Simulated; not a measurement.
# Bilayer HgIBr: surface electronic structure, part 4 of 6

How far below the vacuum do the levels of bilayer HgIBr lie, and where along the normal do they sit?

DFT, PBEsol, plane-wave PAW, default files, scalar-relativistic (the session's first sound run).

So far, ionisation potential, upper face (eV): step 3 (relaxing the atoms) 5.90; step 4 (layer-resolved bands, DOS and potential) 5.90.

## 5. With spin–orbit coupling

This step: DFT, PBEsol, plane-wave PAW, default files, with spin-orbit coupling.

Spin–orbit coupling splits and shifts levels of heavy atoms, so the bands are solved again with spinors.

Contents of input.yaml:

```yaml
crystal:
  lattice:
    - [4.3630015119, 0.0, 0.0]
    - [1.456548428, 4.1126936271, 0.0]
    - [0.0, 0.0, 25.0139718146]
  atoms:
    - { symbol: I, position: [0.885342496, 0.885342496, 0.6785226922] }
    - { symbol: Hg, position: [0.175457365, 0.175457365, 0.6131599513] }
    - { symbol: Br, position: [0.4504980205, 0.4504980205, 0.5529531719] }
    - { symbol: I, position: [0.113765008, 0.113765008, 0.4473945798] }
    - { symbol: Hg, position: [0.8235203689, 0.8235203689, 0.3823715617] }
    - { symbol: Br, position: [0.5514167416, 0.5514167416, 0.321186105] }
kpoints:
  mp_grid: { grid: [6, 6, 1] }
  band_path:
    path:
      - [[0.5, 0.0, 0.0], [0.0, 0.0, 0.0], [0.5, 0.5, 0.0]]
      - [[0.5, -0.5, 0.0], [0.0, 0.0, 0.0]]
    npoints: 20
scf:
  occupations: { method: fermi_dirac, width: 0.02 }
  n_extra_bands: 26
hamiltonian:
  xc: pbesol
  pseudopotentials: { kind: paw_fr }
output:
  forces: true
  write_potential: true
  volumetric_format: []
  fatbands: true
efield:
  axis: 3
  dipole_correction: true
magnetization:
  noncollinear: true
  spin_orbit: true
```

On the command line:

```
$ dft run input.yaml --threads 4 --pin off --max-ram 12288MiB --backend cpu --events-out ev --progress --plain --runs-dir out
```

Numbers of over 12 decimals in the logs are rounded to 6 here.

The log of the run:

```text
[...]
non-collinear run that drives no moment, with spin-orbit: no starting moment large enough to seed its density (crystal.atoms[].spin), no starting occupations that ask for one, no magnetisation constraint and no magnetic field, so the semilocal B_xc is pinned to zero
Crystal: 6 atoms, lattice volume = 448.843 Å³
Basis set: ecut = 420 eV, 8765 PW (Γ), exchange–correlation on 60×60×360 points (8 copies of the dense FFT grid, shifted against one another)
Bands: 114, of which v1, the nominal top of the filled ones, is band 88 counted from 1 (87 counted from 0)
Symmetry: 2 space group operations + 2 with time reversal
[...]
k-points: 13 of 36 (time reversal used)
Projection manifold: j_resolved (fully-relativistic pseudo-atomic orbitals)
[...]
SCF iter   1: F=—  HF=-47762.921972 eV  |F-HF|=—  |Δ(HF+E_count)|=         —  Δρ=1.92e-2  dr2=3.38e0  dr2_m=0.00e0 (ungated)  ethr=3.10e-3  |M|=0.00e0 ∫|m|=0.00e0 μB  |m|>n=0.0e0 m-floor=0.0e0 τ_xc=0.0e0  β_m=0.30  p=-0.000 e·Å  D=-1.10e-6 V/Å  ΔV_dip=0.00 eV  dr2_dipole=4.56e-2  V_vac-E_F(+/−)=5.02/5.02 eV  ⟨swp⟩=9.6  Hψ=7947  notcnv=0  defer=162
[...]
spin=Noncollinear: Resta preconditioning applied to the charge; magnetization (m_x, m_y, m_z) channels mix plain (no charge-response kernel on spin).
SCF iter   2: F=—  HF=-47762.141768 eV  |F-HF|=—  |Δ(HF+E_count)|=   7.80e-1  Δρ=1.08e-2  dr2=8.30e-1  dr2_m=0.00e0 (ungated)  ethr=3.10e-3  |M|=0.00e0 ∫|m|=0.00e0 μB  |m|>n=0.0e0 m-floor=0.0e0 τ_xc=0.0e0  β_m=0.44  p=0.067 e·Å  D=2.70e-2 V/Å  ΔV_dip=-0.68 eV  dr2_dipole=5.95e-3  V_vac-E_F(+/−)=4.89/5.56 eV  ⟨swp⟩=3.0  Hψ=1820  notcnv=0  defer=286
[...]
SCF iter  10: F=-47761.895014 eV  HF=-47761.895014 eV  |F-HF|=3.86e-9  |Δ(HF+E_count)|=   1.13e-7  Δρ=1.92e-6  dr2=1.78e-8  dr2_m=0.00e0 (ungated)  ethr=1.14e-10  |M|=0.00e0 ∫|m|=0.00e0 μB  |m|>n=0.0e0 m-floor=0.0e0 τ_xc=0.0e0  p=0.114 e·Å  D=4.60e-2 V/Å  ΔV_dip=-1.15 eV  dr2_dipole=3.07e-10  V_vac-E_F(+/−)=4.69/5.84 eV  ⟨swp⟩=25.2  Hψ=14674  notcnv=0
SCF 1 converged in 10 iterations: F = -47761.895014 eV  dr2 = 1.78e-8
[...]
SCF converged after 10 iterations
Magnetization: |M| = 0.0000 μB,  M = (+0.0000, +0.0000, +0.0000) μB
Absolute magnetization: 0.0000 μB (∫|m|)
  site 0: m = (+0.0000, +0.0000, +0.0000) μB, |m| = 0.0000 μB  (R = 1.09 Å)
  site 1: m = (+0.0000, +0.0000, +0.0000) μB, |m| = 0.0000 μB  (R = 1.02 Å)
  site 2: m = (+0.0000, +0.0000, +0.0000) μB, |m| = 0.0000 μB  (R = 1.02 Å)
  site 3: m = (+0.0000, +0.0000, +0.0000) μB, |m| = 0.0000 μB  (R = 1.09 Å)
  site 4: m = (+0.0000, +0.0000, +0.0000) μB, |m| = 0.0000 μB  (R = 1.02 Å)
  site 5: m = (+0.0000, +0.0000, +0.0000) μB, |m| = 0.0000 μB  (R = 1.02 Å)
Free energy (F): -47761.895014 eV
[...]
Internal energy: -47761.895014 eV  (E = F + TS)
E sigma→0 (E₀):  -47761.895014 eV
Fermi energy:    0.086469 eV
Dipole field:    D = 0.046010 V/Å  (p = 0.114126 e·Å, saw-weighted, corrected)
Work function:   Φ+ = 4.6853 eV   Φ− = 5.8362 eV
[...]
--- Forces (eV/Å), atoms counted from 1 ---
  atom   1  I      0.00815338     0.00576202     0.04705348
  atom   2  Hg    -0.00087805    -0.00062052     0.04746392
  atom   3  Br    -0.01369665    -0.00967946     0.05788196
  atom   4  I      0.00123008     0.00086930    -0.06436244
  atom   5  Hg    -0.01720040    -0.01215558    -0.07398288
  atom   6  Br     0.02239172     0.01582430    -0.01404381
  max |Σ_I F_I| component: 1.02e-5 eV/Å
--- Band table (eV; the first three rows and the last of 13) ---
  k-point 0: bands = [... 84 lower, -1.3153, -1.3153, -0.8807, -0.8807, 0.9959, 0.9959, 1.8636, 1.8636, ... 22 higher]
  k-point 1: bands = [... 84 lower, -1.4154, -1.2552, -1.0848, -0.8441, 1.2227, 1.2964, 1.9172, 1.9990, ... 22 higher]
  k-point 2: bands = [... 84 lower, -1.4242, -1.2994, -0.9951, -0.8588, 1.2451, 1.3220, 1.9286, 1.9768, ... 22 higher]
  k-point 12: bands = [... 84 lower, -1.5797, -1.5797, -1.1105, -1.1105, 1.0394, 1.0394, 1.7610, 1.7610, ... 22 higher]
```

Run time: 5.8 min. Hardware: 4 threads of Intel Xeon Platinum 8259CL at 2.50GHz (Skylake/Cascade Lake), shared host; peak memory 4.5 GiB.

This step gave:

```yaml
free_energy: -47761.8950 eV
fermi_energy: 0.08647 eV
gap_on_the_k_mesh: 1.840 eV
gap_on_the_path: 1.814 eV
least_direct_gap_on_the_path: 1.837 eV
valence_top_on_path: 0.0256 eV
ionisation_potential_upper_face: 5.590 eV
upper_vacuum_level_less_the_lowest_empty_level_kohn_sham_affinity: 3.776 eV
ionisation_potential_lower_face: 6.741 eV
```

Electronic bands along the path, in eV, zero at the valence-band maximum; v1 is the highest filled band, c1 the lowest empty one:

```
    point     v4     v3     v2     v1    c1    c2    c3    c4
        S  -0.51  -0.51  -0.06  -0.06  2.01  2.01  2.73  2.73
  halfway  -0.59  -0.43  -0.20  -0.01  2.13  2.22  2.79  2.86
        Γ  -0.47  -0.47  -0.04  -0.04  1.84  1.84  2.71  2.71
  halfway  -0.75  -0.67  -0.25  -0.21  2.18  2.30  2.86  2.96
        N  -0.74  -0.74  -0.27  -0.27  1.88  1.88  2.60  2.60
jump to P  -0.74  -0.74  -0.27  -0.27  1.88  1.88  2.60  2.60
  halfway  -0.66  -0.46  -0.37  -0.23  2.32  2.44  2.94  3.07
        Γ  -0.47  -0.47  -0.04  -0.04  1.84  1.84  2.71  2.71
```

Of the projections kept (layer 1, layer 2, layer 3, remaining atoms, not projected), the largest for each band there; the rest of the weight can lie on other orbitals:

```
point                    v4                    v3                    v2                    v1            c1            c2                    c3                    c4
    S  remaining atoms 0.62  remaining atoms 0.62  remaining atoms 0.93  remaining atoms 0.93  layer 2 0.43  layer 2 0.43  remaining atoms 0.88  remaining atoms 0.88
    Γ  remaining atoms 0.87  remaining atoms 0.87  remaining atoms 0.96  remaining atoms 0.96  layer 2 0.38  layer 2 0.38  remaining atoms 0.76  remaining atoms 0.76
    N  remaining atoms 0.86  remaining atoms 0.86  remaining atoms 0.92  remaining atoms 0.92  layer 2 0.43  layer 2 0.43  remaining atoms 0.90  remaining atoms 0.90
    P  remaining atoms 0.86  remaining atoms 0.86  remaining atoms 0.92  remaining atoms 0.92  layer 2 0.43  layer 2 0.43  remaining atoms 0.90  remaining atoms 0.90
    Γ  remaining atoms 0.87  remaining atoms 0.87  remaining atoms 0.96  remaining atoms 0.96  layer 2 0.38  layer 2 0.38  remaining atoms 0.76  remaining atoms 0.76
```

The two runs compared:

```
                                                                quantity  this run  base run  difference
                                   ionisation potential, upper face (eV)    5.5896    5.8968      -0.307
upper vacuum level less the lowest empty level (Kohn–Sham affinity) (eV)    3.7757    3.8354     -0.0597
                                                  gap on the k-mesh (eV)    1.8399    2.0614      -0.221
```

The two runs differ clearly in the gap on the k-mesh: 1.84 eV against 2.06 eV.

## 6. Core holes

This step: DFT, PBEsol, plane-wave PAW, default files, scalar-relativistic.

XPS shifts tell sites apart. Each chosen atom gets a core hole in a self-consistent pass of its own.

input.yaml, the sections that differ from step 5:

```yaml
kpoints:
  mp_grid: { grid: [6, 6, 1] }
scf:
  occupations: { method: fermi_dirac, width: 0.02 }
  n_extra_bands: 8
hamiltonian:
  xc: pbesol
  pseudopotentials: { kind: paw }
output:
  forces: true
  write_potential: true
  volumetric_format: []
  core_levels:
    shells: { I: "3d", Br: "3d", Hg: "4f" }
    counted_from: conduction_bottom
    add_spin: false
# crystal, efield: as in step 5
# magnetization: removed
```

The log of the run:

```text
[...]
Crystal: 6 atoms, lattice volume = 448.843 Å³
Basis set: ecut = 420 eV, 8765 PW (Γ), exchange–correlation on 60×60×360 points (8 copies of the dense FFT grid, shifted against one another)
Bands: 52, of which v1, the nominal top of the filled ones, is band 44 counted from 1 (43 counted from 0)
Symmetry: 2 space group operations
[...]
k-points: 13 of 36 (time reversal used)
[...]
SCF iter   1: F=—  HF=-47675.538264 eV  |F-HF|=—  |Δ(HF+E_count)|=         —  Δρ=1.49e-3  dr2=2.38e-2  ethr=1.77e-3  p=0.063 e·Å  D=2.55e-2 V/Å  ΔV_dip=-0.64 eV  dr2_dipole=4.49e-3  V_vac-E_F(+/−)=5.25/5.89 eV  ⟨swp⟩=14.9  Hψ=3774  notcnv=0  defer=1
[...]
SCF iter   9: F=-47675.540295 eV  HF=-47675.540295 eV  |F-HF|=6.92e-9  |Δ(HF+E_count)|=   1.60e-8  Δρ=9.56e-7  dr2=6.00e-9  ethr=1.14e-10  p=0.109 e·Å  D=4.40e-2 V/Å  ΔV_dip=-1.10 eV  dr2_dipole=4.02e-12  V_vac-E_F(+/−)=4.85/5.95 eV  ⟨swp⟩=9.6  Hψ=4597  notcnv=0
SCF 1 converged in 9 iterations: F = -47675.540295 eV  dr2 = 6.00e-9
[...]
── core hole 1/6: 3d of I 0 ──
── 3d of I 0: 619.835 eV over the cell without the hole, in 18 iterations ──
── core hole 2/6: 4f of Hg 1 ──
── 4f of Hg 1: 101.314 eV over the cell without the hole, in 21 iterations ──
── core hole 3/6: 3d of Br 2 ──
── 3d of Br 2: 68.870 eV over the cell without the hole, in 13 iterations ──
── core hole 4/6: 3d of I 3 ──
── 3d of I 3: 619.835 eV over the cell without the hole, in 16 iterations ──
── core hole 5/6: 4f of Hg 4 ──
── 4f of Hg 4: 101.359 eV over the cell without the hole, in 21 iterations ──
── core hole 6/6: 3d of Br 5 ──
── 3d of Br 5: 68.908 eV over the cell without the hole, in 20 iterations ──
SCF converged after 9 iterations
Free energy (F): -47675.540295 eV
[...]
Internal energy: -47675.540295 eV  (E = F + TS)
E sigma→0 (E₀):  -47675.540295 eV
Fermi energy:    -0.041520 eV
Dipole field:    D = 0.044014 V/Å  (p = 0.109175 e·Å, saw-weighted, corrected)
Work function:   Φ+ = 4.8465 eV   Φ− = 5.9475 eV
[...]
--- Forces (eV/Å), atoms counted from 1 ---
  atom   1  I     -0.00622471    -0.00439902     0.07228644
  atom   2  Hg    -0.01939149    -0.01370402     0.05807245
  atom   3  Br     0.01828571     0.01292256     0.02404512
  atom   4  I      0.01735533     0.01226507    -0.03841386
  atom   5  Hg     0.00331561     0.00234316    -0.06398313
  atom   6  Br    -0.01334395    -0.00943021    -0.05200840
  max |Σ_I F_I| component: 3.50e-6 eV/Å
--- Band table (eV; the first three rows and the last of 13) ---
  k-point 0: bands = [... 40 lower, -1.6099, -1.5486, -1.2593, -1.1502, 0.9696, 1.8287, 2.8290, 3.3804, ... 4 higher]
  k-point 1: bands = [... 40 lower, -1.6502, -1.5760, -1.3938, -1.1127, 1.2398, 1.9210, 3.2369, 3.7236, ... 4 higher]
  k-point 2: bands = [... 40 lower, -1.6741, -1.6221, -1.3201, -1.0918, 1.2663, 1.9172, 3.4325, 3.9017, ... 4 higher]
  k-point 12: bands = [... 40 lower, -2.1298, -1.9053, -1.4343, -1.3119, 1.0207, 1.7243, 3.4613, 4.0586, ... 4 higher]
--- Core levels from the conduction bottom, as differences alone (as output.core_levels.counted_from types it; a hole's nearest image at 4.4 Å) ---
  the holes have no spin, as output.core_levels.add_spin types it
  atom         alike  shell      binding/eV   shift/eV difference/eV images/eV   SCF
  I 0              1     3d               –     +0.000       619.835         –    18
  Hg 1             1     4f               –     +0.000       101.314         –    21
  Br 2             1     3d               –     +0.000        68.870         –    13
  I 3              1     3d               –     +0.000       619.835         –    16
  Hg 4             1     4f               –     +0.045       101.359         –    21
  Br 5             1     3d               –     +0.037        68.908         –    20
  the dataset of I with a 3d hole: scattering error 0.001 eV; free atom: scalar-relativistic, large and small components
  the two lines of I's 3d: 3d3/2 +6.869 eV and 3d5/2 -4.580 eV off its levels, 2 : 3 in strength
  the dataset of Hg with a 4f hole: scattering error 0.003 eV; free atom: scalar-relativistic, large and small components
  the two lines of Hg's 4f: 4f5/2 +2.291 eV and 4f7/2 -1.718 eV off its levels, 3 : 4 in strength
  the dataset of Br with a 3d hole: scattering error 0.012 eV (0.002 eV in the local channel); free atom: scalar-relativistic, large and small components
  the two lines of Br's 3d: 3d3/2 +0.616 eV and 3d5/2 -0.411 eV off its levels, 2 : 3 in strength
```

Elapsed: 2.3 min, on 4 threads; peak memory 1.3 GiB; 8.1 min of CPU time.

Numbers from this step:

```yaml
free_energy: -47675.5403 eV
fermi_energy: -0.04152 eV
gap_on_the_k_mesh: 2.061 eV
ionisation_potential_upper_face: 5.897 eV
upper_vacuum_level_less_the_lowest_empty_level_kohn_sham_affinity: 3.835 eV
ionisation_potential_lower_face: 6.998 eV
```

Levels are total-energy differences with one electron taken from the core. The electron stays in the lowest empty state, so these are excitation energies, not binding energies. The hole's nearest image is 4.4 Å away, and the holes carry no spin, so absolute levels are rough.

```
atom        region  shell  level (eV)  shift (eV)  potential at nucleus, shift (V)     j lines (eV)  doubts
  I1       layer 1     3d      619.83       -0.00                            +0.49  626.70 / 615.26       -
 Hg2       layer 2     4f      101.31       -0.04                            +0.58   103.61 / 99.60       -
 Br3       layer 3     3d       68.87       -0.04                            +0.68    69.49 / 68.46       -
  I4  other layers     3d      619.83       +0.00                            +0.00  626.70 / 615.26       -
 Hg5  other layers     4f      101.36       +0.00                            +0.00   103.65 / 99.64       -
 Br6  other layers     3d       68.91       +0.00                            +0.00    69.52 / 68.50       -
```

Levels of p, d and f shells are means over their two j lines, weighted by degeneracy; the splitting comes from the atom's own solve. Shifts count from the last listed atom of each element. With the electron kept in the cell, its attraction to the hole differs by site and enters these shifts. A higher potential at the nucleus binds core electrons more tightly, so that column is a rough initial-state shift.

The I 3d5/2 lines of the listed atoms alone (other atoms of the cell aren't counted), as Gaussians 0.5 eV wide, no depth weighting. Table of intensity by I 3d5/2 level; read off at these points:

```
I 3d5/2 level (eV)  intensity (%)
            614.30        0.00406
            614.40         0.0302
            614.50          0.180
            614.60          0.857
            614.70           3.28
            614.80           10.0
            614.90           24.7
            615.00           48.6
            615.10           76.6
            615.20           96.7
            615.26            100
            615.30           97.8
            615.40           79.3
            615.50           51.5
            615.60           26.8
            615.70           11.2
            615.80           3.73
            615.90          0.998
            616.00          0.214
            616.10         0.0368
            616.20        0.00507
```

The Hg 4f lines of the listed atoms alone (other atoms of the cell aren't counted), as Gaussians 0.8 eV wide, no depth weighting. Table of intensity by Hg 4f level; read off at these points:

```
Hg 4f level (eV)  intensity (%)
           98.20         0.0174
           98.40          0.168
           98.60           1.15
           98.80           5.59
           99.00           19.3
           99.20           47.1
           99.40           81.5
           99.60           99.9
           99.63          100.0
           99.80           86.7
          100.00           53.3
          100.20           23.3
          100.40           7.17
          100.60           1.57
          100.80          0.244
          101.00         0.0268
          101.20        0.00207
          101.40         1.1e-4
          101.60              0
          101.80              0
          102.00         8.3e-4
          102.20         0.0114
          102.40          0.113
          102.60          0.794
          102.80           3.92
          103.00           13.7
          103.20           34.1
          103.40           60.0
          103.60           74.7
          103.80           66.0
          104.00           41.3
          104.20           18.3
          104.40           5.75
          104.60           1.28
          104.80          0.201
          105.00         0.0224
```

The Br 3d lines of the listed atoms alone (other atoms of the cell aren't counted), as Gaussians 0.3 eV wide, no depth weighting. Table of intensity by Br 3d level; read off at these points:

```
Br 3d level (eV)  intensity (%)
           67.80              0
           68.00          0.103
           68.20           9.73
           68.40           83.2
           68.47           99.8
           68.60           63.9
           68.80           4.43
           69.00         0.0569
           69.20           4.04
           69.40           47.7
           69.51           66.7
           69.60           50.9
           69.80           4.87
           70.00         0.0423
           70.20              0
```

[end of part 4 of 6]

[Logs are printed without paths, hosts, clocks, repeated set-up lines and the standing remarks that a program may print on its own settings, such as how far it seeks lower states.]

[Hosts, paths, dates, database ids (printed as entryN), source tags and the programs' standing remarks are cut or masked in the printed files.]

[Maps of the electrostatic potential energy from the program leave out the sawtooth potential of an applied field or a dipole correction, so their vacuum need not be flat; work functions include it.]
